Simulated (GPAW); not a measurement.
**BaF2 (Frankdicksonite): G0W0 on several meshes in GPAW**

Wanted: mesh dependence and cost of G0W0 for BaF2 (Frankdicksonite).

Program: GPAW 26.7.0. Level of theory: PBE and many-body steps on it, plane waves. Results are calculated unless marked as measured.

## 1. Starting point

Symmetry: Fm-3m, No. 225, cubic system. The conventional cell has a = 6.200 Å, b = 6.200 Å, c = 6.200 Å, α = 90.00°, β = 90.00°, γ = 90.00°. Nearest to Ba lie 8 F at 2.68 Å. Nearest to F lie 4 Ba at 2.68 Å. Farther neighbours and most contacts between anions are not listed.

Coordinates:

```cif
data_structure
_symmetry_space_group_name_H-M 'P 1'
_symmetry_Int_Tables_number 1
_cell_length_a 4.3841
_cell_length_b 4.3841
_cell_length_c 4.3841
_cell_angle_alpha 60.000
_cell_angle_beta 60.000
_cell_angle_gamma 60.000
_cell_volume 59.58
loop_
_atom_site_label
_atom_site_type_symbol
_atom_site_fract_x
_atom_site_fract_y
_atom_site_fract_z
_atom_site_occupancy
Ba1 Ba 0.00000 0.00000 0.00000 1
F2 F 0.25000 0.25000 0.25000 1
F3 F 0.75000 0.75000 0.75000 1
```

The cell and positions come from the Crystallography Open Database and are kept as given unless a step says otherwise. Spin-orbit coupling is left out unless a step names it.

## 2. Empty states on the mesh, 4×4×4 mesh, 713 bands

This step: GPAW 26.7.0; DFT, PBE, plane waves, PAW.

The sums over transitions need many empty states on a uniform mesh; this step solves for them.

run.py reads:

```python
import json
import numpy as np
from gpaw.mpi import world
from gpaw import GPAW

calc = GPAW('gs.gpw').fixed_density(kpts={'size': (4, 4, 4), 'gamma': True},
    parallel={'domain': 1, 'band': 1},
    txt='nscf.txt')
calc.diagonalize_full_hamiltonian(nbands=713)
calc.write('full.gpw', mode='all')
res = {}
kpts = calc.get_ibz_k_points()
res['kpts'] = kpts
res['eigenvalues'] = [calc.get_eigenvalues(kpt=k) for k in range(len(kpts))]
res['n_electrons'] = calc.get_number_of_electrons()

if world.rank == 0:
    with open('result.json', 'w') as f:
        json.dump(res, f, default=lambda x: x.tolist())
```

On the command line:

```
mpirun -n 4 gpaw python run.py
```

Numbers of over 12 decimals in the logs are rounded to 6 here.

Log:

```text
Diagonalizing LCAO Hamiltonian
Converting LCAO to pw mode
convergence criteria:
- Maximum integral of absolute [eigenst]ate change: 4e-08 eV^2 / valence electron
maximum number of iterations: 100

SCF iterations
|iter     |     time |      energy | eigst |  dens |
|iter:   1|  |             | +2.12 |       |
|iter:   2|  |             | +0.83 |       |
|iter:   3|  |             | +0.07 |       |
[...]
|iter:   9|  |             | -6.14 |       |
|iter:  10|  |             | -7.05 |       |
|iter:  11|  |             | -7.97c|       |
SCF steps: 11
  __  _  _
 | _ |_)|_||  |
 |__||  | ||/\| - 26.7.0

Input parameters:
  mode=PW(ecut=600.0),
  convergence={'density': 1e-06, 'bands': -3},
  gpts=array([25, 25, 25]),
  kpts=MonkhorstPack(size=(4, 4, 4), gamma=True),
  maxiter=100,
  nbands=19,
  occupations=Occupations(name='fermi-dirac', width=0.001, fixmagmom=False),
  parallel={'domain': 1, 'band': 1},
  xc=XC(name='PBE')
Matrix size: 1996x1996
# Writing to full.gpw (mode='all')
  [... matrices ...]

timing:  # [seconds]
  Total: 13.323  # ━━━━━━━━━━━━━━━━━━━━━━━━━━━━━━━━━━━━━━━━━━━━━━━━━━━━━━━━━━
```

Elapsed: 17 s, on 4 MPI ranks of Intel Xeon Platinum 8488C (Sapphire Rapids), shared host; peak memory 2.1 GiB; 68 s of CPU time.

This step gave:

| Quantity | Value |
| --- | --- |
| gap | 6.783 eV |
| k of the valence top | 0.5, 0.25, 0.25 |
| k of the conduction bottom | 0, 0, 0 |
| least direct gap | 6.865 eV |
| k points computed | 8 |
| lowest point of the top converged band, above the valence top | 291.5863 eV |

On this mesh the gap is 6.783 eV.

## 3. 4×4×4

Now the one-shot GW correction: screening in the RPA, then the self-energy of the levels asked for.

This step: G0W0 on PBE, plane waves, PAW.

run.py reads:

```python
import json
import numpy as np
from gpaw.mpi import world
from gpaw.response.g0w0 import G0W0

gw = G0W0('full.gpw',
    filename='gw',
    kpts=[0, 4],
    bands=(10, 14),
    ecut=90,
    nbands=115,
    integrate_gamma='WS',
    ppa=True)
gw.calculate()
res = {mode: {k: v for k, v in r.items() if k != 'sigma_eskwn'}
       for mode, r in gw.all_results.items()}

if world.rank == 0:
    with open('result.json', 'w') as f:
        json.dump(res, f, default=lambda x: x.tolist())
```

On the command line:

```
mpirun -n 4 gpaw python run.py
```

Log:

```text
Using integrator: PointIntegrator
FrequencyGridDescriptor(from 0.000+0.000j to 0.000+27.211j eV, 2 points)
Nonperiodic BCs:  [False False False]
Using integrator: PointIntegrator
FrequencyGridDescriptor(from 0.000+0.000j to 0.000+27.211j eV, 2 points)
Nonperiodic BCs:  [False False False]
  ___  _ _ _
 |   || | | |
 | | || | | |
 |__ ||_____|
 |___|

BZ k-points: Symmetries present (total): 48

  [... matrices ...]
64 k-points: 4 x 4 x 4 Monkhorst-Pack grid + [1/8,1/8,1/8]
8 k-points in the irreducible part of the Brillouin zone
       k-points in crystal coordinates                weights
   0:     0.00000000    0.00000000    0.00000000          1/64
   1:     0.25000000    0.25000000    0.00000000          6/64
   2:     0.25000000    0.25000000    0.25000000          8/64
   3:     0.50000000    0.25000000   -0.25000000          6/64
   4:     0.50000000    0.25000000    0.25000000         12/64
   5:     0.50000000    0.50000000    0.00000000          3/64
   6:     0.50000000    0.50000000    0.25000000         24/64
   7:     0.50000000    0.50000000    0.50000000          4/64

Distributing spins, k-points and bands (1 x 2 x 4) over 4 processes
Number of blocks: 1

Quasi particle states:
k-points (IBZ indices): [0, 4]
Band range: (10, 14)
  [... matrices ...]
Computational parameters:
Plane wave cut-off: 90 eV
Number of bands: 115
Coulomb cutoff: None
Broadening: 0.1 eV

fxc modes: GW
Kernel: RPA
Using Godby-Needs plasmon-pole approximation:
  Fitting energy: i*E0, E0 = 1.000 Hartree
Summing all q:

Calculating screened Coulomb potential
No Coulomb truncation
FrequencyGridDescriptor(from 0.000+0.000j to 0.000+27.211j eV, 2 points)
Removing empty qpoint cache files...

Calculating chi0 body with:
    Ground state adapter containing:
    Number of spins: 1
    Number of kpoints: 64
    Number of irreducible kpoints: 8
    Number of completely occupied states: 12
    Number of partially occupied states: 12
    Occupied states memory: 2.861023 M / cpu

    Linear response parametrization:
    q_c: [0.0, 0.0, 0.0]
    Number of frequency points: 2
    Planewave cutoff: 90.0
    Number of bands: 115
    Number of planewaves: 113
    Broadening (eta): 1e-06
    comm.size: 4
    kncomm.size: 4
    blockcomm.size: 1

    Memory estimate of potentially large arrays:
        chi0_wGG: 0.389679 M / cpu
Integrating chi0 body.

Symmetries of q_c:
    Direct symmetries (Uq -> q): 48
    Indirect symmetries (TUq -> q): 0
In total 48 allowed symmetries.

  [... matrices ...]
8 groups of equivalent kpoints. 87.5% reduction.

Integral kind: response function
Integrating chi0 head and wings.

Symmetries of q_c:
    Direct symmetries (Uq -> q): 48
    Indirect symmetries (TUq -> q): 0
In total 48 allowed symmetries.

  [... matrices ...]
8 groups of equivalent kpoints. 87.5% reduction.

Integral kind: response function wings

Calculating chi0 body with:
    Ground state adapter containing:
    Number of spins: 1
    Number of kpoints: 64
    Number of irreducible kpoints: 8
    Number of completely occupied states: 12
    Number of partially occupied states: 12
    Occupied states memory: 2.861023 M / cpu

    Linear response parametrization:
[... the further q-points ...]

Results:
f:      Occupation numbers
eps:     KS-eigenvalues [eV]
vxc:     KS vxc [eV]
exx:     Exact exchange [eV]
sigma:   Self-energies [eV]
dsigma:  Self-energy derivatives
Z:       Renormalization factors
qp:      QP-energies [eV]

k-point 0 (0): (0.000, 0.000, 0.000)                GW
band       f     eps     vxc     exx   sigma  dsigma       Z      qp
                                                                   GW
  10   1.000   1.765 -23.265 -30.716   5.122  -0.256   0.796  -0.090
  11   1.000   1.765 -23.265 -30.716   5.122  -0.256   0.796  -0.090
  12   0.000   8.630  -8.654  -4.777  -3.033  -0.121   0.892   9.382
  13   0.000  11.054 -11.564  -6.287  -3.348  -0.132   0.884  12.758

k-point 1 (4): (0.500, 0.250, 0.250)                GW
band       f     eps     vxc     exx   sigma  dsigma       Z      qp
                                                                   GW
  10   1.000   1.521 -22.599 -29.894   4.919  -0.252   0.799  -0.376
  11   1.000   1.847 -23.589 -30.969   5.100  -0.254   0.797   0.030
  12   0.000  10.046  -9.883  -5.646  -2.952  -0.132   0.883  11.182
  13   0.000  11.043 -12.045  -6.929  -3.187  -0.138   0.879  12.739
```

Elapsed: 29 s, on 4 MPI ranks; peak memory 1.5 GiB.

This step gave:

```yaml
g0w0_gap_on_the_points_computed: 9.353 eV
least_direct_g0w0_gap_on_the_computed_points: 9.473 eV
z_at_the_valence_top: 0.7973
z_at_the_conduction_bottom: 0.8922
starting_gap_on_the_mesh: 6.783 eV
k_of_the_valence_top: 0.5, 0.25, 0.25
k_of_the_conduction_bottom: 0, 0, 0
```

The gap on the mesh goes from 6.78 eV to 9.35 eV, a correction of +2.57 eV.

## 4. Empty states on the mesh, 6×6×6 mesh, 125 bands

This step: DFT, PBE, plane waves, PAW.

run.py reads:

```python
import json
import numpy as np
from gpaw.mpi import world
from gpaw import GPAW

calc = GPAW('gs.gpw').fixed_density(kpts={'size': (6, 6, 6), 'gamma': True},
    nbands=145,
    convergence={'bands': 125},
    txt='nscf.txt')
calc.write('full.gpw', mode='all')
res = {}
kpts = calc.get_ibz_k_points()
res['kpts'] = kpts
res['eigenvalues'] = [calc.get_eigenvalues(kpt=k) for k in range(len(kpts))]
res['n_electrons'] = calc.get_number_of_electrons()

if world.rank == 0:
    with open('result.json', 'w') as f:
        json.dump(res, f, default=lambda x: x.tolist())
```

On the command line:

```
mpirun -n 4 gpaw python run.py
```

Log:

```text
Diagonalizing LCAO Hamiltonian
Converting LCAO to pw mode
convergence criteria:
- Maximum integral of absolute [eigenst]ate change: 4e-08 eV^2 / valence electron
maximum number of iterations: 100

SCF iterations
|iter     |     time |      energy | eigst |  dens |
|iter:   1|  |             | +4.35 |       |
|iter:   2|  |             | +3.16 |       |
|iter:   3|  |             | +2.05 |       |
[...]
|iter:  13|  |             | -7.00 |       |
|iter:  14|  |             | -7.39 |       |
|iter:  15|  |             | -7.75c|       |
SCF steps: 15
  __  _  _
 | _ |_)|_||  |
 |__||  | ||/\| - 26.7.0

Input parameters:
  mode=PW(ecut=600.0),
  convergence={'bands': 125},
  gpts=array([25, 25, 25]),
  kpts=MonkhorstPack(size=(6, 6, 6), gamma=True),
  maxiter=100,
  nbands=145,
  occupations=Occupations(name='fermi-dirac', width=0.001, fixmagmom=False),
  parallel={},
  xc=XC(name='PBE')
# Writing to full.gpw (mode='all')
  [... matrices ...]

timing:  # [seconds]
  Total: 0.063  # ━━━━━━━━━━━━━━━━━━━━━━━━━━━━━━━━━━━━━━━━━━━━━━━━━━━━━━━━━━━
```

Elapsed: 24 s, on 4 MPI ranks; peak memory 0.84 GiB.

This step gave:

* gap: 6.797 eV
* k of the valence top: 0.3333, 0.1667, 0.1667
* k of the conduction bottom: 0, 0, 0
* least direct gap: 6.865 eV
* k points computed: 16
* lowest point of the top converged band, above the valence top: 83.5014 eV

On this mesh the gap is 6.797 eV.

## 5. 6×6×6

This step: G0W0 on PBE, plane waves, PAW.

run.py reads:

```python
import json
import numpy as np
from gpaw.mpi import world
from gpaw.response.g0w0 import G0W0

gw = G0W0('full.gpw',
    filename='gw',
    kpts=[0, 3],
    bands=(10, 14),
    ecut=90,
    nbands=115,
    integrate_gamma='WS',
    ppa=True)
gw.calculate()
res = {mode: {k: v for k, v in r.items() if k != 'sigma_eskwn'}
       for mode, r in gw.all_results.items()}

if world.rank == 0:
    with open('result.json', 'w') as f:
        json.dump(res, f, default=lambda x: x.tolist())
```

On the command line:

```
mpirun -n 4 gpaw python run.py
```

Log:

```text
Using integrator: PointIntegrator
FrequencyGridDescriptor(from 0.000+0.000j to 0.000+27.211j eV, 2 points)
Nonperiodic BCs:  [False False False]
Using integrator: PointIntegrator
FrequencyGridDescriptor(from 0.000+0.000j to 0.000+27.211j eV, 2 points)
Nonperiodic BCs:  [False False False]
  ___  _ _ _
 |   || | | |
 | | || | | |
 |__ ||_____|
 |___|

BZ k-points: Symmetries present (total): 48

  [... matrices ...]
216 k-points: 6 x 6 x 6 Monkhorst-Pack grid + [1/12,1/12,1/12]
16 k-points in the irreducible part of the Brillouin zone
       k-points in crystal coordinates                weights
   0:     0.00000000    0.00000000    0.00000000          1/216
   1:     0.16666667    0.16666667    0.00000000          6/216
   2:     0.16666667    0.16666667    0.16666667          8/216
[...]
9:     0.50000000    0.33333333   -0.16666667         12/216
          ...
  15:     0.50000000    0.50000000    0.50000000          4/216

Distributing spins, k-points and bands (1 x 2 x 4) over 4 processes
Number of blocks: 1

Quasi particle states:
k-points (IBZ indices): [0, 3]
Band range: (10, 14)
  [... matrices ...]
Computational parameters:
Plane wave cut-off: 90 eV
Number of bands: 115
Coulomb cutoff: None
Broadening: 0.1 eV

fxc modes: GW
Kernel: RPA
Using Godby-Needs plasmon-pole approximation:
  Fitting energy: i*E0, E0 = 1.000 Hartree
Summing all q:

Calculating screened Coulomb potential
No Coulomb truncation
FrequencyGridDescriptor(from 0.000+0.000j to 0.000+27.211j eV, 2 points)
Removing empty qpoint cache files...

Calculating chi0 body with:
    Ground state adapter containing:
    Number of spins: 1
    Number of kpoints: 216
    Number of irreducible kpoints: 16
    Number of completely occupied states: 12
[...]
Number of frequency points: 2
    Planewave cutoff: 90.0
    Number of bands: 115
    Number of planewaves: 113
    Broadening (eta): 1e-06
    comm.size: 4
    kncomm.size: 4
    blockcomm.size: 1

    Memory estimate of potentially large arrays:
        chi0_wGG: 0.389679 M / cpu
Integrating chi0 body.

Symmetries of q_c:
    Direct symmetries (Uq -> q): 48
    Indirect symmetries (TUq -> q): 0
In total 48 allowed symmetries.

  [... matrices ...]
16 groups of equivalent kpoints. 92.592593% reduction.

Integral kind: response function
Integrating chi0 head and wings.

Symmetries of q_c:
    Direct symmetries (Uq -> q): 48
    Indirect symmetries (TUq -> q): 0
In total 48 allowed symmetries.

  [... matrices ...]
16 groups of equivalent kpoints. 92.592593% reduction.

Integral kind: response function wings

Calculating chi0 body with:
    Ground state adapter containing:
    Number of spins: 1
    Number of kpoints: 216
    Number of irreducible kpoints: 16
    Number of completely occupied states: 12
    Number of partially occupied states: 12
[... the further q-points ...]

Results:
f:      Occupation numbers
eps:     KS-eigenvalues [eV]
vxc:     KS vxc [eV]
exx:     Exact exchange [eV]
sigma:   Self-energies [eV]
dsigma:  Self-energy derivatives
Z:       Renormalization factors
qp:      QP-energies [eV]

k-point 0 (0): (0.000, 0.000, 0.000)                GW
band       f     eps     vxc     exx   sigma  dsigma       Z      qp
                                                                   GW
  10   1.000   1.765 -23.265 -30.715   5.129  -0.255   0.797  -0.085
  11   1.000   1.765 -23.265 -30.715   5.129  -0.255   0.797  -0.085
  12   0.000   8.630  -8.654  -4.780  -3.030  -0.121   0.892   9.382
[...]
k-point 1 (3): (0.333, 0.167, 0.167)                GW
band       f     eps     vxc     exx   sigma  dsigma       Z      qp
                                                                   GW
[...]
12   0.000   9.897  -9.685  -5.709  -2.921  -0.129   0.886  10.832
  13   0.000  10.903 -11.863  -6.754  -3.203  -0.139   0.878  12.575
```

The job ended after 2 min (4 MPI ranks; peak memory 1.9 GiB).

Numbers from this step:

```
G0W0 gap on the points computed              : 9.374 eV
least direct G0W0 gap on the computed points : 9.467 eV
Z at the valence top                         : 0.7973
Z at the conduction bottom                   : 0.8920
starting gap on the mesh                     : 6.797 eV
k of the valence top                         : 0.3333, 0.1667, 0.1667
k of the conduction bottom                   : 0, 0, 0
```

Against G0W0 in GPAW (4×4×4 mesh, 115 bands, screening to 90 eV, Godby-Needs plasmon pole), the gap moves by +0.021 eV.

## 6. Side by side

Times are wall times on 4 MPI ranks of Intel Xeon Platinum 8488C (Sapphire Rapids), shared host, good to a factor of about two.

```tsv
run	mesh	bands	screening cutoff (eV)	DFT gap (eV)	gap on the mesh (eV)	direct (eV)	time
4×4×4	4×4×4	115	90	6.783	9.353	9.473	29 s
6×6×6	6×6×6	115	90	6.797	9.374	9.467	2 min
```

## 7. Results

- 4×4×4: 9.353 eV
- 6×6×6: 9.374 eV
- known limits: not at the basis limit; no spin-orbit coupling

What this shows: 6×6×6: +0.021 eV against 4×4×4, +0.015 eV of it in the start. Bands and cutoff are finite, so the gap is not at the basis limit. The miss can reach some tenths of an eV and take either sign; the mesh is an error of its own. These stock PAW sets were not made for GW. In the G0W0 runs levels were corrected at 2 k points alone, so a gap called «on the mesh» is the least over those, and an edge elsewhere would be missed. The many-body steps are scalar-relativistic: spin-orbit coupling is not in them.

[Paths, hosts, dates, memory and timing lines, banners, echoed tables and standing remarks are left out of the program output.]

[Logs are printed without paths, hosts, clocks, repeated set-up lines and the standing remarks that a program may print on its own settings, such as how far it seeks lower states.]

[Runs of the session that timed out or met a known fault of the program may be left out.]

[Hosts, paths, dates, database ids (printed as entryN), source tags and the programs' standing remarks are cut or masked in the printed files.]
